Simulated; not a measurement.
# Charge state +1 of H_i (bond centre, by Br) in KBr (Fm-3m)

One charge state (+1) of a hydrogen interstitial in KBr (Fm-3m), run in a cell of 54 host atoms with 1 H put in.

Method: plane-wave PAW DFT, PBEsol; relaxation and single points of a defect supercell at fixed charge in a uniform background.

## Step 1: The starting structure

The cell holds 55 atoms: 27 K, 27 Br and 1 H. Its edges and angles: a = 13.895 Å, b = 13.895 Å, c = 13.895 Å, α = 60.0°, β = 60.0°, γ = 60.0°. It derives from KBr (space group Fm-3m). Nearest the centre at fractional (0.419, 0.581, 0.581): H55 at 0.00 Å, Br28 at 1.59 Å, K35 at 1.68 Å, K51 at 3.64 Å, K47 at 3.64 Å, K29 at 3.64 Å, K33 at 3.64 Å, Br16 at 3.68 Å. The cell carries charge +1.

The host's dielectric constants go in as inputs: 2.62 for the electrons alone, 5.31 with the ions, from a response run on this crystal (DFPT, PBEsol) at that run's own cell.

The cell's shortest repeat is 13.9 Å.

## Step 2: Relaxation, PBEsol

Random displacements of about 0.05 Å break the site symmetry at the start, so that the relaxation can reach a distorted minimum if there is one. Forces are taken at one point at (¼, ¼, ¼). The cell holds 1 electron fewer than the neutral one, with a uniform background that keeps it neutral on the whole.

File qp1.relax/input.yaml:

```yaml
crystal:
  lattice:
    - [0.0, 9.82489774, 9.82489774]
    - [9.82489774, 0.0, 9.82489774]
    - [9.82489774, 9.82489774, 0.0]
  atoms:
    - { symbol: K, position: [0.0, 0.0, 0.0] }
    - { symbol: Br, position: [0.16666667, 0.16666667, 0.16666667] }
    - { symbol: K, position: [0.0, 0.0, 0.33333333] }
    - { symbol: Br, position: [0.16666667, 0.16666667, 0.5] }
    - { symbol: K, position: [0.0, 0.0, 0.66666667] }
    - { symbol: Br, position: [0.16666667, 0.16666667, 0.83333333] }
    - { symbol: K, position: [0.0, 0.33333333, 0.0] }
    - { symbol: Br, position: [0.16666667, 0.5, 0.16666667] }
    - { symbol: K, position: [0.0, 0.33333333, 0.33333333] }
    - { symbol: Br, position: [0.16666667, 0.5, 0.5] }
    - { symbol: K, position: [0.0, 0.33333333, 0.66666667] }
    - { symbol: Br, position: [0.16666667, 0.5, 0.83333333] }
    - { symbol: K, position: [0.0, 0.66666667, 0.0] }
    - { symbol: Br, position: [0.16666667, 0.83333333, 0.16666667] }
    - { symbol: K, position: [0.0, 0.66666667, 0.33333333] }
    - { symbol: Br, position: [0.16666667, 0.83333333, 0.5] }
    - { symbol: K, position: [0.0, 0.66666667, 0.66666667] }
    - { symbol: Br, position: [0.16666667, 0.83333333, 0.83333333] }
    - { symbol: K, position: [0.33333333, 0.0, 0.0] }
    - { symbol: Br, position: [0.5, 0.16666667, 0.16666667] }
    - { symbol: K, position: [0.33333333, 0.0, 0.33333333] }
    - { symbol: Br, position: [0.5, 0.16666667, 0.5] }
    - { symbol: K, position: [0.33333333, 0.0, 0.66666667] }
    - { symbol: Br, position: [0.5, 0.16666667, 0.83333333] }
    - { symbol: K, position: [0.33333333, 0.33333333, 0.0] }
    - { symbol: Br, position: [0.5, 0.5, 0.16666667] }
    - { symbol: K, position: [0.33333333, 0.33333333, 0.33333333] }
    - { symbol: Br, position: [0.5, 0.5, 0.5] }
    - { symbol: K, position: [0.33333333, 0.33333333, 0.66666667] }
    - { symbol: Br, position: [0.5, 0.5, 0.83333333] }
    - { symbol: K, position: [0.33333333, 0.66666667, 0.0] }
    - { symbol: Br, position: [0.5, 0.83333333, 0.16666667] }
    - { symbol: K, position: [0.33333333, 0.66666667, 0.33333333] }
    - { symbol: Br, position: [0.5, 0.83333333, 0.5] }
    - { symbol: K, position: [0.33333333, 0.66666667, 0.66666667] }
    - { symbol: Br, position: [0.5, 0.83333333, 0.83333333] }
    - { symbol: K, position: [0.66666667, 0.0, 0.0] }
    - { symbol: Br, position: [0.83333333, 0.16666667, 0.16666667] }
    - { symbol: K, position: [0.66666667, 0.0, 0.33333333] }
    - { symbol: Br, position: [0.83333333, 0.16666667, 0.5] }
    - { symbol: K, position: [0.66666667, 0.0, 0.66666667] }
    - { symbol: Br, position: [0.83333333, 0.16666667, 0.83333333] }
    - { symbol: K, position: [0.66666667, 0.33333333, 0.0] }
    - { symbol: Br, position: [0.83333333, 0.5, 0.16666667] }
    - { symbol: K, position: [0.66666667, 0.33333333, 0.33333333] }
    - { symbol: Br, position: [0.83333333, 0.5, 0.5] }
    - { symbol: K, position: [0.66666667, 0.33333333, 0.66666667] }
    - { symbol: Br, position: [0.83333333, 0.5, 0.83333333] }
    - { symbol: K, position: [0.66666667, 0.66666667, 0.0] }
    - { symbol: Br, position: [0.83333333, 0.83333333, 0.16666667] }
    - { symbol: K, position: [0.66666667, 0.66666667, 0.33333333] }
    - { symbol: Br, position: [0.83333333, 0.83333333, 0.5] }
    - { symbol: K, position: [0.66666667, 0.66666667, 0.66666667] }
    - { symbol: Br, position: [0.83333333, 0.83333333, 0.83333333] }
    - { symbol: H, position: [0.419058, 0.580942, 0.580942] }
  host:
    repeats: [3, 3, 3]
    atoms:
      - { symbol: K, position: [0.0, 0.0, 0.0] }
      - { symbol: Br, position: [0.5, 0.5, 0.5] }
total_charge: 1
basis:
  ecutwfc: 420
  xc_grid: 2
hamiltonian:
  xc: pbesol
  pseudopotentials: { kind: paw, paw: { folder: soft_1 }, xc_functional: pbe }
kpoints:
  mp_grid: { grid: [1, 1, 1], shift: [0.25, 0.25, 0.25] }
scf:
  occupations: { method: fixed }
  max_iter: 100
output:
  forces: true
  charged_corrections:
    epsilon: 2.62
    static_epsilon: 5.31
    defect_position: [0.419058, 0.580942, 0.580942]
relax:
  f_tol: 0.02
  max_steps: 80
  random_displacement: { amplitude: 0.05, seed: 312 }
checkpoint:
  write: "../qp1.relax.run"
  compress: false
  write_wavefunctions: true
  write_every: 100000
```

Launch:

```bash
$ dft run input.yaml --threads 8 --pin off --max-ram 15073MiB --backend cpu --events-out ev --progress --plain --runs-dir out
```

Numbers of over 12 decimals in the logs are rounded to 6 here.

The log of the run:

```text
[... repeated set-up lines and file paths are left out, and long positions are rounded to six places ...]
Engine: dft, aarch64-unknown-linux-gnu
Pseudopotentials: kind: paw
Pseudopotential: K, paw, valence charge 9, recommended cutoff 420 eV (normal), soft_1/K.paw
Pseudopotential: Br, paw, valence charge 7, recommended cutoff 420 eV (normal), soft_1/Br.paw
Pseudopotential: H, paw, valence charge 1, recommended cutoff 420 eV (normal), soft_1/H.paw
Functional definition: PBEsol
  exchange = pbesol_x
  correlation = pbesol_c
Crystal: 55 atoms, lattice volume = 1896.768 Å³
Basis set: ecut = 420 eV, 37117 PW (Γ), exchange–correlation on 192×192×192 points (8 copies of the dense FFT grid, shifted against one another)
Bands: 271, of which v1, the nominal top of the filled ones, is band 216 counted from 1 (215 counted from 0)
Symmetry: 1 space group operations
k-points: 1
Non-local potential: K, projectors of the file, l = 0: 3, l = 1: 2, l = 2: 2
Non-local potential: Br, projectors of the file, l = 0: 2, l = 1: 2, l = 2: 2
Non-local potential: H, projectors of the file, l = 0: 2, l = 1: 1
PAW form: soft (Blöchl's): semilocal exchange-correlation on the pseudo side does not see the compensation charge
PAW frozen core: K, regenerated for the run's functional, and the local potential with it (the file was generated under x = pbe(κ = 0.804, μ = 0.219515), c = pbe(β = 0.066725))
PAW frozen core: Br, regenerated for the run's functional, and the local potential with it (the file was generated under x = pbe(κ = 0.804, μ = 0.219515), c = pbe(β = 0.066725))
PAW one-centre angular grid: K, 110 points (default); XC on 64 Gauss nodes
PAW one-centre angular grid: Br, 110 points (default); XC on 64 Gauss nodes
PAW one-centre angular grid: H, 110 points (default); XC on 64 Gauss nodes
Initial density: superposition of atomic densities (chi_scale 0.1, normalization cell, long waves kept (reshape's long-wave potential 0.04 eV rms))
Initial wavefunctions: pseudopotential atomic-orbital guess
Functional: x = pbesol(κ = 0.804, μ = 0.123457), c = pbesol(β = 0.046)
SCF iter   1: F=—  HF=-114948.095857 eV  |F-HF|=—  |Δ(HF+E_count)|=         —  Δρ=3.76e-2  dr2=4.70e1  ethr=3.10e-3  ⟨swp⟩=5.0  Hψ=777  notcnv=0  defer=53
preconditioner: auto → Resta (q_TF=auto, 2.132 Å⁻¹)  ε∞=2.3  [insulator: Δε(μ)=3.373 eV  Ē_g=14.293 eV  n_scr=330 (ndim 8)  ℏωp=16.6 eV  f_vac=0.000  ε∞_Penn≈2.3]
SCF iter   2: F=—  HF=-114929.692011 eV  |F-HF|=—  |Δ(HF+E_count)|=    1.84e1  Δρ=1.17e-2  dr2=5.92e0  ethr=3.10e-3  ⟨swp⟩=3.0  Hψ=512  notcnv=0  defer=53
SCF iter   3: F=—  HF=-114927.355144 eV  |F-HF|=—  |Δ(HF+E_count)|=    2.34e0  Δρ=4.74e-3  dr2=6.22e-1  ethr=1.37e-3  ⟨swp⟩=3.0  Hψ=960  notcnv=0  defer=53
SCF iter   4: F=—  HF=-114927.374489 eV  |F-HF|=—  |Δ(HF+E_count)|=   1.93e-2  Δρ=1.26e-3  dr2=5.71e-2  ethr=1.44e-4  ⟨swp⟩=3.0  Hψ=481  notcnv=0  defer=53
SCF iter   5: F=—  HF=-114927.383085 eV  |F-HF|=—  |Δ(HF+E_count)|=   8.60e-3  Δρ=3.59e-4  dr2=3.73e-3  ethr=1.32e-5  ⟨swp⟩=4.0  Hψ=482  notcnv=0  defer=53
SCF iter   6: F=—  HF=-114927.387770 eV  |F-HF|=—  |Δ(HF+E_count)|=   4.69e-3  Δρ=1.19e-4  dr2=3.51e-4  ethr=8.63e-7  ⟨swp⟩=2.0  Hψ=462  notcnv=0  defer=53
SCF iter   7: F=—  HF=-114927.388223 eV  |F-HF|=—  |Δ(HF+E_count)|=   4.53e-4  Δρ=2.26e-5  dr2=8.52e-6  ethr=8.12e-8  ⟨swp⟩=2.0  Hψ=412  notcnv=0  defer=53
SCF iter   8: F=-114927.388250 eV  HF=-114927.388249 eV  |F-HF|=3.46e-7  |Δ(HF+E_count)|=   2.60e-5  Δρ=6.19e-6  dr2=9.68e-7  ethr=1.97e-9  ⟨swp⟩=4.0  Hψ=818  notcnv=0
SCF 1 converged in 8 iterations: F = -114927.388250 eV  dr2 = 9.68e-7
  greatest PAW one-centre occupation: 0.987 electrons in one spin orbital (limit 2), on the K atom at site 34 (counted from 0), in its partial waves of l = 0
relax step   1: F+E_penalty+E_count = -114927.38824974 eV  Δ(F+E_penalty+E_count) = +0.000e0 eV  max|allowed force component| = 4.420e0 eV/Å  Δτ_max = 0.0000 Å  (8 SCF iters, dr2 threshold 1.00e-5 eV, accepted)
[... the SCF cycles and remarks between the steps are left out from here to the last step ...]
relax step   2: F+E_penalty+E_count = -114928.53406597 eV  Δ(F+E_penalty+E_count) = -1.146e0 eV  max|allowed force component| = 1.718e0 eV/Å  Δτ_max = 0.1977 Å  (5 SCF iters, dr2 threshold 1.00e-4 eV, accepted)
relax step   3: F+E_penalty+E_count = -114928.85290502 eV  Δ(F+E_penalty+E_count) = -3.188e-1 eV  max|allowed force component| = 5.274e-1 eV/Å  Δτ_max = 0.1949 Å  (5 SCF iters, dr2 threshold 1.00e-4 eV, accepted)
relax step   4: F+E_penalty+E_count = -114928.96064990 eV  Δ(F+E_penalty+E_count) = -1.077e-1 eV  max|allowed force component| = 1.950e-1 eV/Å  Δτ_max = 0.1502 Å  (5 SCF iters, dr2 threshold 2.62e-5 eV, accepted)
relax step   5: F+E_penalty+E_count = -114928.99281926 eV  Δ(F+E_penalty+E_count) = -3.217e-2 eV  max|allowed force component| = 9.534e-2 eV/Å  Δτ_max = 0.2000 Å  (6 SCF iters, dr2 threshold 3.58e-6 eV, accepted)
relax step   6: F+E_penalty+E_count = -114929.02305148 eV  Δ(F+E_penalty+E_count) = -3.023e-2 eV  max|allowed force component| = 2.075e-1 eV/Å  Δτ_max = 0.2000 Å  (6 SCF iters, dr2 threshold 1.24e-6 eV, accepted)
relax step   7: F+E_penalty+E_count = -114929.05605866 eV  Δ(F+E_penalty+E_count) = -3.301e-2 eV  max|allowed force component| = 5.896e-1 eV/Å  Δτ_max = 0.1951 Å  (5 SCF iters, dr2 threshold 1.03e-5 eV, accepted)
relax step   8: F+E_penalty+E_count = -114929.12047793 eV  Δ(F+E_penalty+E_count) = -6.442e-2 eV  max|allowed force component| = 3.827e-1 eV/Å  Δτ_max = 0.2000 Å  (5 SCF iters, dr2 threshold 1.00e-4 eV, accepted)
relax step   9: F+E_penalty+E_count = -114929.18353595 eV  Δ(F+E_penalty+E_count) = -6.306e-2 eV  max|allowed force component| = 2.079e-1 eV/Å  Δτ_max = 0.1950 Å  (5 SCF iters, dr2 threshold 6.17e-5 eV, accepted)
relax step  10: F+E_penalty+E_count = -114929.25345526 eV  Δ(F+E_penalty+E_count) = -6.992e-2 eV  max|allowed force component| = 1.664e-1 eV/Å  Δτ_max = 0.1950 Å  (5 SCF iters, dr2 threshold 1.28e-5 eV, accepted)
relax step  11: F+E_penalty+E_count = -114929.34071714 eV  Δ(F+E_penalty+E_count) = -8.726e-2 eV  max|allowed force component| = 2.726e-1 eV/Å  Δτ_max = 0.1949 Å  (5 SCF iters, dr2 threshold 8.17e-6 eV, accepted)
relax step  12: F+E_penalty+E_count = -114929.43304200 eV  Δ(F+E_penalty+E_count) = -9.232e-2 eV  max|allowed force component| = 3.804e-1 eV/Å  Δτ_max = 0.1913 Å  (5 SCF iters, dr2 threshold 4.76e-5 eV, accepted)
relax step  13: F+E_penalty+E_count = -114929.51273394 eV  Δ(F+E_penalty+E_count) = -7.969e-2 eV  max|allowed force component| = 4.351e-1 eV/Å  Δτ_max = 0.1943 Å  (5 SCF iters, dr2 threshold 1.00e-4 eV, accepted)
relax step  14: F+E_penalty+E_count = -114929.57200823 eV  Δ(F+E_penalty+E_count) = -5.927e-2 eV  max|allowed force component| = 1.456e-1 eV/Å  Δτ_max = 0.1963 Å  (5 SCF iters, dr2 threshold 1.00e-4 eV, accepted)
relax step  15: F+E_penalty+E_count = -114929.59106777 eV  Δ(F+E_penalty+E_count) = -1.906e-2 eV  max|allowed force component| = 4.752e-2 eV/Å  Δτ_max = 0.1052 Å  (6 SCF iters, dr2 threshold 2.37e-6 eV, accepted)
SCF iter   1: F=—  HF=-114929.593453 eV  |F-HF|=—  |Δ(HF+E_count)|=         —  Δρ=3.53e-4  dr2=3.84e-3  ethr=1.50e-5  ⟨swp⟩=6.0  Hψ=560  notcnv=0  defer=53
SCF iter   2: F=—  HF=-114929.592244 eV  |F-HF|=—  |Δ(HF+E_count)|=   1.21e-3  Δρ=1.11e-4  dr2=3.17e-4  ethr=8.89e-7  ⟨swp⟩=2.0  Hψ=375  notcnv=0  defer=53
SCF iter   3: F=—  HF=-114929.592164 eV  |F-HF|=—  |Δ(HF+E_count)|=   7.98e-5  Δρ=3.66e-5  dr2=2.07e-5  ethr=7.33e-8  ⟨swp⟩=2.0  Hψ=357  notcnv=0  defer=53
SCF iter   4: F=—  HF=-114929.591708 eV  |F-HF|=—  |Δ(HF+E_count)|=   4.56e-4  Δρ=5.01e-6  dr2=8.06e-7  ethr=4.78e-9  ⟨swp⟩=2.0  Hψ=419  notcnv=0  defer=47
SCF iter   5: F=-114929.591708 eV  HF=-114929.591708 eV  |F-HF|=4.63e-8  |Δ(HF+E_count)|=   3.20e-7  Δρ=1.54e-6  dr2=6.76e-8  ethr=2.31e-11  ⟨swp⟩=4.0  Hψ=896  notcnv=0
SCF 16 converged in 5 iterations: F = -114929.591708 eV  dr2 = 6.76e-8
relax step  16: F+E_penalty+E_count = -114929.59170835 eV  Δ(F+E_penalty+E_count) = -6.406e-4 eV  max|allowed force component| = 1.145e-2 eV/Å  Δτ_max = 0.0162 Å  (5 SCF iters, accepted)
NSCF: frozen V_eff on 1 k-points
the band table was solved once a step of the walk had ended and its energy, with any forces and stress, was formed, with the checks that follow a solve (1361 applications of the Hamiltonian). They found nothing against the state; [...]
SCF converged after 5 iterations
Free energy (F): -114929.591708 eV
Harris-Foulkes:  -114929.591708 eV  (|F-HF|=4.63e-8)
Internal energy: -114929.591708 eV  (E = F + TS)
E sigma→0 (E₀):  -114929.591708 eV
Fermi energy:    1.176606 eV
--- Per-component energies (eV) ---
  E_band       = -3543.903774
  E_kinetic    = 10456.569513
  E_local      = -21962.422115  (includes V_loc(G=0)·N_el)
  E_nonlocal   = 1766.032406
  E_hartree    = 7274.865263
  E_xc         = -8894.099048
  E_vxc        = -7402.941585  (∫ρ·V_xc dr)
  E_paw        = -81835.847354  (= ΣΔE_a)
  E_vpaw       = -950.871815  (= ΣTr[D̂ρ^β])
  E_aug_tail   = -0.000846  (compensation charges beyond the density's cutoff)
  E_ewald      = -21740.093744
  E_core_change = 5.404217  (= ΣΔE_core)
  E_smearing   = -0.000000  (= −TS)
  E_closure    = -0.000000  (closes the sum)
  E_deformation_potential = 9.620458  (in the stress; not in F)
  Σ components = -114929.591708   (vs F -114929.591708, Δ=0.00e0)
--- Forces (eV/Å), atoms counted from 1 ---
  atom   1  K     -0.00117776    -0.00217372    -0.00338409
  atom   2  Br     0.00027020    -0.00190202     0.00042076
  [... 13 atoms left out ...]
  atom  16  Br    -0.00020785    -0.00208621    -0.00151704
  [... 11 atoms left out ...]
  atom  28  Br    -0.01004746     0.00020559    -0.01066598
  atom  29  K     -0.00547418    -0.00037469     0.00048576
  atom  30  Br     0.00022241     0.00013153    -0.00213976
  [... 2 atoms left out ...]
  atom  33  K     -0.00046097    -0.00207010    -0.00107109
  atom  34  Br    -0.00461167    -0.00036426    -0.00470687
  atom  35  K      0.00531294     0.00008768     0.00774229
  [... 11 atoms left out ...]
  atom  47  K     -0.00078523     0.00249463    -0.00081588
  [... 3 atoms left out ...]
  atom  51  K      0.00803085     0.00032792     0.00795667
  [... 3 atoms left out ...]
  atom  55  H      0.01100629     0.00299198     0.01145299
  max |Σ_I F_I| component: 5.85e-5 eV/Å
--- Charged-cell corrections in eV (Makov–Payne, q = +1.000 e, ε = 5.310) ---
  F (periodic)     = -114929.591708  (uncorrected; the corrections below are reported, never added to it)
  E_corr1          = +0.316370  (monopole, q²α_M/2εL)
  F Makov-Payne    = -114929.275338  (F + E_corr1; no measured alignment; for a localised charge, not one spread in a band: unchecked)
  no potential alignment in this run, which stands beside a crystal: run the host's input off dft write-host-input, and read the two finished runs by dft place-levels (neither reads a slab, a wire or a sheet, whose cell leaves a vacuum)
--- Band table (eV) ---
  k-point 0: bands = ["-26.5335", "-26.5328", "-26.5268", "-26.5251", [... 263 left out ...] "8.9834", "9.0535", "9.1573", "9.1805"]
--- Relaxed structure (16 steps of the walk, 16 accepted, 0 SCFs on fresh bases) ---
  F+E_penalty+E_count = -114929.59170835 eV   max|allowed force component| = 1.145e-2 eV/Å
  atoms:
    - { symbol: K, position: [-0.001251, 0.004534, 0.001755] }
    - { symbol: Br, position: [0.164615, 0.161570, 0.167636] }
    [... 13 atoms left out ...]
    - { symbol: Br, position: [0.164072, 0.829122, 0.507494] }
    [... 11 atoms left out ...]
    - { symbol: Br, position: [0.498694, 0.541155, 0.501769] }
    - { symbol: K, position: [0.326970, 0.328079, 0.673430] }
    - { symbol: Br, position: [0.492997, 0.500272, 0.836383] }
    [... 2 atoms left out ...]
    - { symbol: K, position: [0.327274, 0.674307, 0.330247] }
    - { symbol: Br, position: [0.498432, 0.789019, 0.501503] }
    - { symbol: K, position: [0.298342, 0.664583, 0.702116] }
    [... 11 atoms left out ...]
    - { symbol: K, position: [0.670172, 0.331413, 0.673171] }
    [... 3 atoms left out ...]
    - { symbol: K, position: [0.698971, 0.664544, 0.301384] }
    [... 3 atoms left out ...]
    - { symbol: H, position: [0.498433, 0.665059, 0.501534] }
```

It took 2 min on 8 threads of Arm Neoverse V2, shared host; peak memory 3 GiB; 15 min of CPU time.

Relaxation path:

| step | energy less that of the first step (eV) | largest force component (eV/Å) |
| --- | --- | --- |
| 1 | 0.0000 | 4.4200 |
| 2 | -1.1458 | 1.7178 |
| 3 | -1.4647 | 0.5274 |
| 4 | -1.5724 | 0.1950 |
| 5 | -1.6046 | 0.0953 |
| 6 | -1.6348 | 0.2075 |
| 7 | -1.6678 | 0.5896 |
| 8 | -1.7322 | 0.3827 |
| 9 | -1.7953 | 0.2079 |
| 10 | -1.8652 | 0.1664 |
| 11 | -1.9525 | 0.2726 |
| 12 | -2.0448 | 0.3804 |
| 13 | -2.1245 | 0.4351 |
| 14 | -2.1838 | 0.1456 |
| 15 | -2.2028 | 0.0475 |
| 16 | -2.2035 | 0.0115 |

The atoms that moved most (Å, from the sites as typed, ahead of the random displacement, the mean shift of all atoms taken out):

| atom | dx | dy | dz | length |
| --- | --- | --- | --- | --- |
| H55 | 0.047 | -0.004 | 1.608 | 1.609 |
| Br34 | -0.420 | -0.004 | -0.449 | 0.614 |
| Br28 | 0.423 | 0.001 | 0.393 | 0.578 |
| K35 | 0.329 | 0.001 | -0.362 | 0.489 |
| K51 | -0.334 | 0.000 | 0.299 | 0.448 |
| Br12 | -0.016 | 0.000 | -0.162 | 0.163 |
| Br44 | -0.134 | -0.001 | -0.044 | 0.141 |
| K21 | -0.049 | -0.099 | -0.078 | 0.135 |

The largest force component ends at 0.0115 eV/Å, within the tolerance of 0.02 eV/Å. The energy fell by 2.20 eV, counted from the randomly displaced start.

Neighbours of H55 at the end:

| atom | distance (Å) |
| --- | --- |
| Br28 | 1.718 |
| Br34 | 1.722 |
| K35 | 2.784 |
| K51 | 2.784 |
| Br16 | 4.000 |
| Br32 | 4.002 |
| Br30 | 4.008 |
| Br46 | 4.008 |
| K33 | 4.048 |
| K21 | 4.050 |
| K47 | 4.055 |
| K53 | 4.056 |

Among the atoms that came to bonding distance: Br34–H55 1.72 Å (from 3.68).

(Part 1 of 2 ends here.)

[Logs are printed without paths, hosts, clocks, repeated set-up lines and the standing remarks that a program may print on its own settings, such as how far it seeks lower states.]

[Hosts, paths, dates, database ids (printed as entryN), source tags and the programs' standing remarks are cut or masked in the printed files.]

[A defect's name tells the site on which it was built; relaxed atoms can leave that site.]

[For some hosts the program warned that the k-mesh of the response run may be too coarse for force constants and the static dielectric constant; such warnings are not shown here.]
